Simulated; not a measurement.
# Charge state −1 of N_i (void) in SiO2 (P3_121), part 2 of 2

One charge state (−1) of a interstitial in SiO2 (P3_121), run in a cell of 72 host atoms with 1 N put in.

Plane-wave PAW DFT, r2SCAN; relaxation and single points of a defect supercell at fixed charge in a uniform background.

So far: Set-up; Relaxation, r2SCAN.

**3. Single point on the relaxed structure**

Level of this step: plane-wave PAW DFT, r2SCAN; single point of a charged defect supercell on the structure relaxed with r2SCAN; PAW set soft_1.

Defect states can disperse in a cell of this size, so the energy is taken again at a 2×2×2 shifted mesh, on the relaxed structure. This run also reports how far each state near the gap is spread, and the spin density at the nuclei.

The sampling is now a 2×2×2 shifted mesh.

Contents of qm1_M2.point/input.yaml:

```yaml
crystal:
  checkpoint: "../qm1_M2.relax.run"
  host: checkpoint
total_charge: -1
basis:
  ecutwfc: 500
  xc_grid: 2
hamiltonian:
  xc: r2scan
  pseudopotentials: { kind: paw, paw: { folder: soft_1 } }
kpoints:
  mp_grid: { grid: [2, 2, 2], shift: [0.5, 0.5, 0.5] }
magnetization:
  spin_polarized: true
  initial_magnetization: 2
  spin_locking: { lock_magnetization: hard }
scf:
  occupations: { method: fermi_dirac, width: 0.01 }
  max_iter: 100
output:
  forces: true
  eigenvalues: true
  charged_corrections:
    epsilon: [2.49, 2.49, 2.52]
    static_epsilon: [4.64, 4.64, 4.86]
    defect_position: [1.0, 0.173454, 0.083333]
  eigenstates: { localisation: true }
  populations: true
  efg: {}
checkpoint:
  read: "../qm1_M2.relax.run"
  write: "../qm1_M2.point.run"
  compress: false
  write_wavefunctions: false
  write_every: 100000
```

Started as:

```
> dft run input.yaml --threads 4 --pin off --max-ram 15073MiB --backend cpu --events-out ev --progress --plain --runs-dir out
```

Numbers of over 12 decimals in the logs are rounded to 6 here.

Output:

```text
[...]
crystal.checkpoint: the structure is that of <dir>, a `relax` run, at its step 10: its result, under r2scan at a charge of -1 e; 73 atoms read, 0 with a starting moment; crystal.structure_sha256 for this input is
[...]
Crystal: 73 atoms, lattice volume = 908.797 Å³
Basis set: ecut = 500 eV, 23025 PW (Γ), exchange–correlation on 144×144×160 points (8 copies of the dense FFT grid, shifted against one another)
Bands: 269, of which v1, the nominal top of the filled ones, is band 195 counted from 1 (194 counted from 0)
Symmetry: 1 space group operations
[...]
k-points: 4 of 8 (time reversal used)
[...]
Stability of the state it starts from, as read at its close in the collinear treatment: not read, because the mixer in use, unlike msr1, does not test its closes by its own steps (another_mixer); its run was given moments
Starting moments: Σ|m| = 2 μB on 73 of 73 sites; this step starts from the density that it was given
[...]
SCF iter   5: F=-43095.912652 eV  HF=-43095.912652 eV  |F-HF|=1.09e-8  |Δ(HF+E_count)|=   6.29e-8  Δρ=1.35e-6 (↑1.35e-6 ↓1.28e-6)  dr2=6.30e-8  dr2_τ=4.98e-10  dr2_m=6.63e-10  M=2.000 μB ∫|m|=2.151 μB  ethr=2.56e-11  ⟨swp⟩=8.2  Hψ=8593  notcnv=0
SCF 1 converged in 5 iterations: F = -43095.912652 eV  dr2 = 6.30e-8
[...]
this state was not tested for a lower state beside it, because the mixer in use, unlike msr1, does not test its closes by its own steps (another_mixer; see scf.mixing.algorithm and scf.lower_state_search)
SCF converged after 5 iterations
Magnetization: 2.0000 μB (196.0000 up, 194.0000 down)
Absolute magnetization: 2.1519 μB (∫|ρ↑−ρ↓|, with the PAW one-centre terms)
[...]
Per-site moments (μB) at R_I (Å): [(-0.00530365, 0.675287), (-0.000357046, 0.660615), (0.000352025, 0.651954), [... 70 left out ...]
Free energy (F): -43095.912652 eV
[...]
Internal energy: -43095.912652 eV  (E = F + TS)
E sigma→0 (E₀):  -43095.912652 eV
Fermi energy:    5.351283 (↑ 6.244681, ↓ 5.351283) eV
[...]
--- Forces (eV/Å), atoms counted from 1 ---
  atom   1  Si     0.00931794    -0.00126891    -0.00828415
  atom   2  Si    -0.00383315    -0.00047059     0.00560672
  [... 2 atoms left out ...]
  atom   5  O     -0.00153660    -0.00097786    -0.00605166
  [... 1 atom left out ...]
  atom   7  O     -0.01503480    -0.00039340     0.00305537
  [... 5 atoms left out ...]
  atom  13  O      0.00305038    -0.00479485     0.00626380
  [... 25 atoms left out ...]
  atom  39  Si    -0.00708121    -0.00862258    -0.00444701
  [... 3 atoms left out ...]
  atom  43  O     -0.00145017     0.00046726     0.00485299
  atom  44  O      0.01386488    -0.00096739     0.00411415
  [... 9 atoms left out ...]
  atom  54  O     -0.00009208     0.00126096    -0.00378494
  [... 4 atoms left out ...]
  atom  59  O      0.00107682     0.00569501     0.00044761
  [... 13 atoms left out ...]
  atom  73  N      0.00495415    -0.00749607     0.01006188
  max |Σ_I F_I| component: 4.44e-3 eV/Å
--- PAW observables at the nuclei: V_zz in 10²¹ V/m², potentials from the cell's mean, atoms counted from 1 ---
  atom   1  Si V_zz =    -1.702925   η = 0.9330   by run symmetry: allowed
            electrostatic potential = -1354.081210 V   contact ρ = 12844.027087 e/Å³   contact ρ_s (e/Å³): all electrons -0.247173, valence -0.238089
  [... 6 lines on atoms farther from the defect left out ...]
  atom   5  O  V_zz =    +8.688265   η = 0.2534   by run symmetry: allowed
[...]
atom   7  O  V_zz =    +9.264124   η = 0.3869   by run symmetry: allowed
[...]
atom  13  O  V_zz =    +8.376315   η = 0.4585   by run symmetry: allowed
[...]
atom  39  Si V_zz =    -1.743751   η = 0.9586   by run symmetry: allowed
[...]
atom  43  O  V_zz =    +8.699012   η = 0.2526   by run symmetry: allowed
[...]
atom  44  O  V_zz =    +8.390921   η = 0.4546   by run symmetry: allowed
[...]
atom  54  O  V_zz =    +9.249746   η = 0.1530   by run symmetry: allowed
[...]
atom  59  O  V_zz =    +9.268432   η = 0.3855   by run symmetry: allowed
[...]
atom  73  N  V_zz =    -8.409805   η = 0.0459   by run symmetry: allowed
[...]
F Makov-Payne    = n/a  (the rows are of the electrons' constant alone; dft place-levels tells what screens the charge)
[...]
--- Band table (eV; the first three rows and the last of 8) ---
[...]
[... further k-points left out ...]
--- Löwdin populations: 73 sites ---
  site symbol       q [e]    m [muB]
     0     Si      2.3021    -0.0337
     1     Si      2.2182    -0.0049
  [... 2 atoms left out ...]
     4      O      6.7928     0.0084
  [... 1 atom left out ...]
     6      O      6.7851     0.0380
  [... 5 atoms left out ...]
    12      O      6.7837     0.0327
  [... 25 atoms left out ...]
    38     Si      2.3014    -0.0337
  [... 3 atoms left out ...]
    42      O      6.7929     0.0081
    43      O      6.7838     0.0322
  [... 9 atoms left out ...]
    53      O      6.7873     0.0239
  [... 4 atoms left out ...]
    58      O      6.7850     0.0378
  [... 13 atoms left out ...]
    72      N      5.3617     1.8843
  spilling = 0.013549 (of n_electrons = 390.000000)
```

Elapsed: 3.3 min, on 4 threads of Intel Xeon Platinum 8259CL at 2.50GHz (Skylake/Cascade Lake), shared host; peak memory 6.2 GiB; 12 min of CPU time.

Under r2SCAN at a 2×2×2 shifted mesh the largest force component on this structure is 0.02 eV/Å.

States next to the filling edge at the first k-point, on the run's own zero (eigenstates.tsv). The participation number counts the atoms that a state is spread over, of 73; bands count from 0.

```
spin  band  energy (eV)  occupation  participation  largest share on  share
down   188        2.087        1.00           13.7                O5   0.20
down   189        2.313        1.00            8.4               O18   0.28
down   190        2.378        1.00            9.5               O60   0.25
down   191        2.544        1.00            5.8               O60   0.36
down   192        2.608        1.00            6.1               O18   0.35
down   193        3.690        1.00            4.4               N73   0.44
down   194        7.011        0.00            1.7               N73   0.75
down   195        7.112        0.00            1.8               N73   0.75
down   196        9.591        0.00           63.8               O63   0.02
down   197       10.247        0.00           48.2                O9   0.04
down   198       10.399        0.00           46.8               O69   0.05
  up   190        2.328        1.00            7.6               O60   0.32
  up   191        2.407        1.00            8.7               O60   0.24
  up   192        2.534        1.00            7.0               O18   0.29
  up   193        3.077        1.00            5.0               N73   0.41
  up   194        3.196        1.00            2.9               N73   0.56
  up   195        3.339        1.00            3.2               N73   0.53
  up   196        9.572        0.00           64.2               O63   0.02
  up   197       10.229        0.00           48.8                O9   0.04
  up   198       10.378        0.00           47.8               O69   0.05
  up   199       10.517        0.00           60.8               O62   0.03
  up   200       10.977        0.00           51.6               O42   0.04
```

Under r2SCAN at the first k-point of a 2×2×2 shifted mesh, the highest filled state is spin down, spread over 4 of 73 atoms, and the lowest empty one, 3.32 eV above it, is spin down, spread over 2 of 73 atoms.

Löwdin populations of the atoms near the centre, and their excess over far atoms of the same element, which can also hold differences between inequivalent host sites (the log counts sites from 0):

```csv
atom,distance from the centre (Å),electrons,excess
N73,0.00,5.362,-
Si39,2.02,2.301,0.097
Si1,2.02,2.302,0.097
O59,2.39,6.785,-0.011
O7,2.39,6.785,-0.011
O13,2.48,6.784,-0.012
O44,2.48,6.784,-0.012
O43,2.64,6.793,-0.003
```

The largest moments in the atoms' spheres: N73 1.41, O7 0.04, O59 0.04, O13 0.03, O44 0.03, O54 0.02 μB.

Isotropic hyperfine couplings from the contact spin densities (Fermi contact term with core polarisation, no dipolar part), the largest:

```
atom  isotope  distance from the centre (Å)  contact spin density (e/Å³)  A (MHz)
 N73      14N                          0.00                         1.55     37.2
 Si1     29Si                          2.02                       -0.247     16.3
Si39     29Si                          2.02                       -0.243     16.0
  O7      17O                          2.39                        0.308    -13.8
 O59      17O                          2.39                        0.307    -13.8
 O54      17O                          2.65                        0.136     -6.1
  O6      17O                          2.65                        0.134     -6.0
 O13      17O                          2.48                       0.0504     -2.3
 O44      17O                          2.48                       0.0497     -2.2
 O43      17O                          2.64                      -0.0249      1.1
```

**4. Outcome**

| Quantity | Value |
| --- | --- |
| charge | −1 |
| total moment | 2.00 μB, locked in the input |
| energy gained in the first finished relaxation of this state as set up | 6.13 eV, from the start as set up |
| largest displacement from the places given at the start | 0.45 Å |
| neighbours of N73 | Si 2.02, Si 2.02, O 2.39, O 2.39, O 2.48, O 2.48 Å |
| highest filled state at the first k-point | spin down, spread over 4 of 73 atoms |
| lowest empty state at the first k-point | 3.32 eV above it, spin down, spread over 2 of 73 atoms |
| largest moment in an atom's sphere | 1.41 μB on N73 |
| largest contact hyperfine coupling | 37 MHz (14N, N73) |

In words: At charge −1 the cell relaxes by 6.13 eV from its start (a figure that depends in part on that start) in its first finished relaxation; after the last one (r2SCAN) atoms stand up to 0.45 Å from the places given at the start; at the first k-point the highest filled state is spread over 4 of 73 atoms and the lowest empty one lies 3.32 eV above it. The energy fell by 6.126 eV from the randomly displaced start; against the sites as typed, Si1 ends farthest off, by 0.45 Å, once the mean shift is taken out. Keep in mind: r2SCAN makes the gap too small and tends to spread out bound carriers.

[Logs are printed without paths, hosts, clocks, repeated set-up lines and the standing remarks that a program may print on its own settings, such as how far it seeks lower states.]

[Hosts, paths, dates, database ids (printed as entryN), source tags and the programs' standing remarks are cut or masked in the printed files.]

[A defect's name tells the site on which it was built; relaxed atoms can leave that site.]

[For some hosts the program warned that the k-mesh of the response run may be too coarse for force constants and the static dielectric constant; such warnings are not shown here.]
